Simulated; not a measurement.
# NiSn: parallel and opposed starts

A self-consistent run ends on one state, which hangs on the start. Several orders of NiSn are therefore started and their energies compared.

Calculated with an electronic-structure code; PBEsol; plane-wave spin-polarised DFT, collinear, default PAW files, self-consistent single point.

### Step 1. The structure

Symmetry: P6_3/mmc, No. 194, hexagonal system. Conventional cell: a = 4.048 Å, b = 4.048 Å, c = 5.123 Å, α = 90.00°, β = 90.00°, γ = 120.00°. Nearest to Ni lie 2 Ni at 2.56 Å and 6 Sn at 2.67 Å. Sn has 6 Ni at 2.67 Å nearest. Farther neighbours are not listed.

Coordinates:

```cif
data_structure
_symmetry_space_group_name_H-M 'P6_3/mmc'
_symmetry_Int_Tables_number 194
_cell_length_a 4.0480
_cell_length_b 4.0480
_cell_length_c 5.1230
_cell_angle_alpha 90.000
_cell_angle_beta 90.000
_cell_angle_gamma 120.000
_cell_volume 72.70
loop_
_atom_site_label
_atom_site_type_symbol
_atom_site_symmetry_multiplicity
_atom_site_Wyckoff_symbol
_atom_site_fract_x
_atom_site_fract_y
_atom_site_fract_z
_atom_site_occupancy
Ni1 Ni 2 a 0.00000 0.00000 0.00000 1
Sn1 Sn 2 c 0.33333 0.66667 0.25000 1
```

### Step 2. Run 1 (ferro ++)

The density is converged from the given moments; the state reached depends on that start.

All moments start parallel, the simplest order.

input.yaml reads:

```yaml
crystal:
  lattice:
    - [4.048, 0.0, 0.0]
    - [-2.024, 3.5056708345, 0.0]
    - [0.0, 0.0, 5.123]
  atoms:
    - { symbol: Ni, position: [0.0, 0.0, 0.0], spin: 1.0 }
    - { symbol: Ni, position: [0.0, 0.0, 0.5], spin: 1.0 }
    - { symbol: Sn, position: [0.3333333333, 0.6666666667, 0.25] }
    - { symbol: Sn, position: [0.6666666667, 0.3333333333, 0.75] }
magnetization:
  spin_polarized: true
kpoints:
  mp_grid: { grid: [10, 10, 8] }
hamiltonian:
  xc: pbesol
scf:
  occupations: { method: fermi_dirac, width: 0.1 }
  lower_state_search: "off"
checkpoint:
  write: ground.run
  compress: false
  write_wavefunctions: false
  write_every: 100000
```

Started as:

```sh
$ dft run input.yaml --threads 2 --pin off --max-ram 5120MiB --backend cpu --events-out ev --progress --plain --runs-dir out
```

Numbers of over 12 decimals in the logs are rounded to 6 here.

Log:

```text
Engine: dft, aarch64-unknown-linux-gnu
Pseudopotentials: kind: paw
Pseudopotential: Ni, paw, valence charge 18, recommended cutoff 420 eV (normal), Ni.paw
Pseudopotential: Sn, paw, valence charge 14, recommended cutoff 420 eV (normal), Sn.paw
Functional definition: PBEsol
  exchange = pbesol_x
  correlation = pbesol_c
Crystal: 4 atoms, lattice volume = 72.700 Å³
Basis set: ecut = 420 eV, 1409 PW (Γ)
Bands: 40, of which v1, the nominal top of the filled ones, is band 32 counted from 1 (31 counted from 0)
Symmetry: 24 space group operations
Space group: P63/mmc (ITA 194), of the structure as read, at distance tolerance 4.2e-5 Å
Magnetic group: BNS 194.263 (UNI 1493), of the structure as read, at distance tolerance 4.2e-5 Å
k-points: 70 of 800
Non-local potential: Ni, projectors of the file, l = 0: 3, l = 1: 2, l = 2: 3, l = 3: 1
Non-local potential: Sn, projectors of the file, l = 0: 2, l = 1: 2, l = 2: 2, l = 3: 2
PAW form: soft (Blöchl's): semilocal exchange-correlation on the pseudo side does not see the compensation charge
PAW frozen core: Ni, regenerated for the run's functional, and the local potential with it (the file was generated under x = pbe(κ = 0.804, μ = 0.219515), c = pbe(β = 0.066725))
PAW frozen core: Sn, regenerated for the run's functional, and the local potential with it (the file was generated under x = pbe(κ = 0.804, μ = 0.219515), c = pbe(β = 0.066725))
PAW one-centre angular grid: Ni, 590 points (default); XC on 64 Gauss nodes
PAW one-centre angular grid: Sn, 590 points (default); XC on 64 Gauss nodes
Initial density: superposition of atomic densities (chi_scale 0.1, normalization cell)
Starting moments: Σ|m| = 2 μB on 2 of 4 sites
Initial wavefunctions: pseudopotential atomic-orbital guess
Functional: x = pbesol(κ = 0.804, μ = 0.123457), c = pbesol(β = 0.046)
SCF iter   1: F=—  HF=-23513.037975 eV  |F-HF|=—  |Δ(HF+E_count)|=         —  Δρ=1.43e-1 (↑2.69e-2 ↓1.43e-1)  dr2=1.95e1  dr2_m=2.54e0  M=0.257 μB ∫|m|=0.362 μB  β_m=0.30  ethr=3.10e-3  ⟨swp⟩=6.8  Hψ=22255  notcnv=0  defer=16
preconditioner: auto → Kerker (q_TF=auto, 2.671 Å⁻¹)  [metal: Δε(μ)=0.067 eV  Ē_g=15.205 eV  σ=0.100 eV  W_gap=0.16  n_scr=22 (ndim 8)  ℏωp=30.2 eV  f_vac=0.000  D(μ)=1.78/eV (n_scr^D=8)]
spin=Collinear: Kerker preconditioning applied to the charge; magnetization (m = ρ↑ − ρ↓) channel mixes plain (no charge-response kernel on spin).
SCF iter   2: F=—  HF=-23511.313261 eV  |F-HF|=—  |Δ(HF+E_count)|=    1.72e0  Δρ=6.24e-2 (↑6.24e-2 ↓2.43e-2)  dr2=1.65e0  dr2_m=8.23e-1  M=0.432 μB ∫|m|=0.557 μB  β_m=0.30  ethr=3.10e-3  ⟨swp⟩=3.0  Hψ=12565  notcnv=0  defer=253
SCF iter   3: F=—  HF=-23510.956769 eV  |F-HF|=—  |Δ(HF+E_count)|=   3.56e-1  Δρ=4.58e-2 (↑2.13e-2 ↓4.58e-2)  dr2=2.05e0  dr2_m=6.20e-1  M=0.317 μB ∫|m|=0.412 μB  β_m=0.30  ethr=2.58e-3  ⟨swp⟩=2.1  Hψ=9145  notcnv=0  defer=233
SCF iter   4: F=—  HF=-23510.658824 eV  |F-HF|=—  |Δ(HF+E_count)|=   2.98e-1  Δρ=5.06e-2 (↑5.06e-2 ↓1.40e-2)  dr2=2.33e0  dr2_m=2.43e-1  M=0.357 μB ∫|m|=0.485 μB  β_m=0.30  ethr=2.58e-3  ⟨swp⟩=3.1  Hψ=9025  notcnv=0  defer=233
SCF iter   5: F=—  HF=-23510.506742 eV  |F-HF|=—  |Δ(HF+E_count)|=   1.52e-1  Δρ=2.40e-2 (↑2.40e-2 ↓1.30e-2)  dr2=7.77e-2  dr2_m=2.23e-1  M=0.257 μB ∫|m|=0.361 μB  β_m=0.30  ethr=2.58e-3  ⟨swp⟩=2.1  Hψ=7543  notcnv=0  defer=212
SCF iter   6: F=—  HF=-23510.521143 eV  |F-HF|=—  |Δ(HF+E_count)|=   1.44e-2  Δρ=1.94e-2 (↑1.94e-2 ↓1.10e-2)  dr2=6.30e-2  dr2_m=1.51e-1  M=0.214 μB ∫|m|=0.309 μB  β_m=0.30  ethr=1.21e-4  ⟨swp⟩=2.3  Hψ=9518  notcnv=0  defer=212
Mixer restart at iter 6: flushing history
spin-set hold released at iteration 6 (site moments contracting): the magnetisation degrees of freedom join the quasi-Newton model from the next iteration; the mixer history was flushed
SCF iter   7: F=—  HF=-23510.524716 eV  |F-HF|=—  |Δ(HF+E_count)|=   3.57e-3  Δρ=1.55e-2 (↑1.05e-2 ↓1.55e-2)  dr2=9.15e-3  dr2_m=1.10e-1  M=0.170 μB ∫|m|=0.253 μB  β_m=0.65  ethr=9.84e-5  ⟨swp⟩=2.0  Hψ=6907  notcnv=0  defer=212
SCF iter   8: F=—  HF=-23510.543352 eV  |F-HF|=—  |Δ(HF+E_count)|=   1.86e-2  Δρ=1.34e-2 (↑1.34e-2 ↓2.80e-3)  dr2=6.45e-2  dr2_m=4.26e-2  M=0.108 μB ∫|m|=0.172 μB  β_m=0.82  ethr=1.43e-5  ⟨swp⟩=2.0  Hψ=10800  notcnv=0  defer=212
SCF iter   9: F=—  HF=-23510.548885 eV  |F-HF|=—  |Δ(HF+E_count)|=   5.53e-3  Δρ=4.53e-3 (↑3.97e-3 ↓4.53e-3)  dr2=3.93e-2  dr2_m=9.37e-5  M=0.001 μB ∫|m|=0.014 μB  β_m=0.76  ethr=1.43e-5  ⟨swp⟩=2.0  Hψ=10490  notcnv=0  defer=216
SCF iter  10: F=—  HF=-23510.544839 eV  |F-HF|=—  |Δ(HF+E_count)|=   4.05e-3  Δρ=6.60e-4 (↑1.58e-4 ↓6.60e-4)  dr2=3.92e-4  dr2_m=5.28e-5  M=0.002 μB ∫|m|=0.009 μB  β_m=0.81  ethr=1.43e-5  ⟨swp⟩=2.0  Hψ=6905  notcnv=0  defer=216
SCF iter  11: F=—  HF=-23510.544853 eV  |F-HF|=—  |Δ(HF+E_count)|=   1.37e-5  Δρ=3.90e-4 (↑3.90e-4 ↓2.98e-4)  dr2=2.17e-4  dr2_m=2.10e-6  M=0.000 μB ∫|m|=0.002 μB  β_m=0.91  ethr=6.13e-7  ⟨swp⟩=2.0  Hψ=6834  notcnv=0  defer=216
SCF iter  12: F=—  HF=-23510.544839 eV  |F-HF|=—  |Δ(HF+E_count)|=   1.43e-5  Δρ=1.10e-4 (↑1.10e-4 ↓1.01e-4)  dr2=1.91e-5  dr2_m=1.44e-7  M=-0.000 μB ∫|m|=0.001 μB  β_m=0.95  ethr=3.38e-7  ⟨swp⟩=1.0  Hψ=5381  notcnv=0  defer=216
SCF iter  13: F=—  HF=-23510.544840 eV  |F-HF|=—  |Δ(HF+E_count)|=   7.96e-7  Δρ=2.95e-5 (↑2.95e-5 ↓2.76e-5)  dr2=1.38e-6  dr2_m=1.20e-8  M=-0.000 μB ∫|m|=0.000 μB  β_m=0.98  ethr=2.98e-8  ⟨swp⟩=1.4  Hψ=5540  notcnv=0  defer=216
iter 14 did not close the SCF: its close was put off for a magnetic moment that had not settled (scf_convergence_deferred on its scf_iter line)
SCF iter  14: F=-23510.544840 eV  HF=-23510.544840 eV  |F-HF|=1.27e-9  |Δ(HF+E_count)|=   8.53e-9  Δρ=2.23e-6 (↑2.23e-6 ↓1.95e-6)  dr2=1.46e-8  dr2_m=2.70e-10  M=-0.000 μB ∫|m|=0.000 μB  β_m=0.99  ethr=1.56e-10  ⟨swp⟩=2.0  Hψ=16300  notcnv=0
SCF iter  15: F=-23510.544840 eV  HF=-23510.544840 eV  |F-HF|=2.98e-9  |Δ(HF+E_count)|=   1.11e-9  Δρ=1.51e-6 (↑1.51e-6 ↓1.19e-6)  dr2=4.10e-9  dr2_m=2.87e-11  M=-0.000 μB ∫|m|=0.000 μB  ethr=2.29e-11  ⟨swp⟩=2.0  Hψ=13609  notcnv=0
WARN: the starting moments were not kept: the SCF closed with an absolute magnetisation of 3.6e-6 μB, where they sum to 2 μB in size (2 sites). That is at most 0.1 of that sum. Measured as dr2_m measures the in/out step, that magnetisation stands 1.5e-11 eV from none, at or under the dr2_threshold of 1.0e-7 eV: it is no larger than a step whose dr2_m would equal this threshold. The system may hold no moment; this SCF [...]
SCF 1 converged in 15 iterations: F = -23510.544840 eV  dr2 = 4.10e-9
  greatest PAW one-centre occupation: 1.001 electrons in one spin orbital (limit 2), on the Ni atom at site 0 (counted from 0), in its partial waves of l = 1
SCF converged after 15 iterations
Magnetization: -0.0000 μB (32.0000 up, 32.0000 down)
Absolute magnetization: 0.0000 μB (∫|ρ↑−ρ↓|, with the PAW one-centre terms)
Spin contamination: 0.0000 ħ² per cell (⟨S²⟩ above its minimum at these occupations)
Per-site moments (μB) at R_I (Å): [(-1.4544822049700258e-6, 1.05661875), (-1.4544822049733025e-6, 1.05661875), (6.779063248095602e-8, 1.099328), (6.779063237554293e-8, 1.099328)]
Free energy (F): -23510.544840 eV
Harris-Foulkes:  -23510.544840 eV  (|F-HF|=2.98e-9)
Internal energy: -23510.469441 eV  (E = F + TS)
E sigma→0 (E₀):  -23510.507140 eV
Entropy (-TS):   -0.075399 eV (-18.850 meV/atom)
Fermi energy:    13.120935 eV
--- Per-component energies (eV) ---
  E_band       = -827.965489
  E_kinetic    = 943.408543
  E_local      = -10259.248163  (includes V_loc(G=0)·N_el)
  E_nonlocal   = 1220.268745
  E_hartree    = 4728.052047
  E_xc         = -925.671351
  E_vxc        = -410.625604  (∫ρ·V_xc dr)
  E_paw        = -11332.184853  (= ΣΔE_a)
  E_vpaw       = -1777.866841  (= ΣTr[D̂ρ^β])
  E_aug_tail   = 0.001029  (compensation charges beyond the density's cutoff)
  E_ewald      = -7886.059696
  E_core_change = 0.964257  (= ΣΔE_core)
  E_smearing   = -0.075399  (= −TS)
  E_closure    = -0.000000  (closes the sum)
  Σ components = -23510.544840   (vs F -23510.544840, Δ=0.00e0)
```

It took 14 s on 2 threads of Arm Neoverse V2, shared host; peak memory 0.53 GiB.

Reading the cycles: dr2 is the Hartree energy of the density residual (eV), the measure of convergence; HF is the Harris–Foulkes estimate of the energy, which meets the free energy F at convergence.

The site moment vanishes on all atoms.

The run ends non-magnetic by the rule used here (no moment over 0.15 μB; the largest is 0.000).

### Step 3. Start 2: antiferro +−

Now an order with opposed moments, at the same cutoff and smearing.

input.yaml, as its differences from that of step 2:

```diff
@@ -7,3 +7,3 @@
     - { symbol: Ni, position: [0.0, 0.0, 0.0], spin: 1.0 }
-    - { symbol: Ni, position: [0.0, 0.0, 0.5], spin: 1.0 }
+    - { symbol: Ni, position: [0.0, 0.0, 0.5], spin: -1.0 }
     - { symbol: Sn, position: [0.3333333333, 0.6666666667, 0.25] }
```

Log:

```text
[...]
Crystal: 4 atoms, lattice volume = 72.700 Å³
Basis set: ecut = 420 eV, 1409 PW (Γ)
Bands: 40, of which v1, the nominal top of the filled ones, is band 32 counted from 1 (31 counted from 0)
Symmetry: 12 space group operations
[...]
k-points: 94 of 800
[...]
Starting moments: Σ|m| = 2 μB on 2 of 4 sites
Starting magnetic order: altermagnet, g-wave, bulk spin-momentum locking; spin-degenerate planes through Γ normal to [0 0 1], [1 -1 0], [1 2 0], [2 1 0] of the run's lattice
[...]
SCF iter   1: F=—  HF=-23513.043781 eV  |F-HF|=—  |Δ(HF+E_count)|=         —  Δρ=1.03e-1 (↑1.03e-1 ↓1.03e-1)  dr2=1.96e1  dr2_m=2.53e0  M=0.000 μB ∫|m|=0.344 μB  β_m=0.30  ethr=3.10e-3  ⟨swp⟩=6.4  Hψ=29720  notcnv=0  defer=54
[...]
SCF iter  17: F=-23510.544840 eV  HF=-23510.544840 eV  |F-HF|=6.26e-10  |Δ(HF+E_count)|=   2.36e-9  Δρ=6.46e-7 (↑6.46e-7 ↓5.11e-7)  dr2=8.92e-10  dr2_m=6.17e-12  M=0.000 μB ∫|m|=0.000 μB  ethr=6.01e-11  ⟨swp⟩=1.0  Hψ=15498  notcnv=0
[...]
SCF 1 converged in 17 iterations: F = -23510.544840 eV  dr2 = 8.92e-10
[...]
SCF converged after 17 iterations
Magnetization: 0.0000 μB (32.0000 up, 32.0000 down)
Absolute magnetization: 0.0000 μB (∫|ρ↑−ρ↓|, with the PAW one-centre terms)
[...]
Per-site moments (μB) at R_I (Å): [(-5.15929991657218e-7, 1.05661875), (7.003997415456263e-7, 1.05661875), (-5.486660687242866e-9, 1.099328), (-5.486660794033565e-9, 1.099328)]
Free energy (F): -23510.544840 eV
[...]
Internal energy: -23510.469441 eV  (E = F + TS)
E sigma→0 (E₀):  -23510.507140 eV
Entropy (-TS):   -0.075399 eV (-18.850 meV/atom)
Fermi energy:    13.120954 eV
[...]
```

The job ended after 19 s (2 threads; peak memory 0.62 GiB).

The site moment vanishes on all atoms.

The run ends non-magnetic by the rule used here (no moment over 0.15 μB; the largest is 0.000).

### Step 4. What came out

* lowest state found: non-magnetic
* starts that kept a moment: 0 of 2

None of the 2 starts keeps a moment, so these runs find no magnetism at this level; orders in larger cells may still exist. The runs' energies spread over under 0.001 meV an atom.

Caveats: Only free energies at a smearing of 0.1 eV are compared; with states at the Fermi level the differences shift at zero width. Only the starts of this study were tried, which is no proof of the ground state: further patterns and wavevectors are not in the ranking. The cell is a database entry; whether it is the phase that this substance takes at low temperature was not checked, so the results belong to this structure alone. The program's own search for lower states was off in the run that this rests on.

[Logs and program files are shortened in this print: banners, set-up blocks, solver, clock and traceback lines can be left out without a mark of their own.]

[Logs are printed without paths, hosts, clocks, repeated set-up lines and the standing remarks that a program may print on its own settings, such as how far it seeks lower states.]

[Hosts, paths, dates, database ids (printed as entryN), source tags and the programs' standing remarks are cut or masked in the printed files.]

[Where a cell is said to come from a database of computed structures, the database is the Materials Project.]
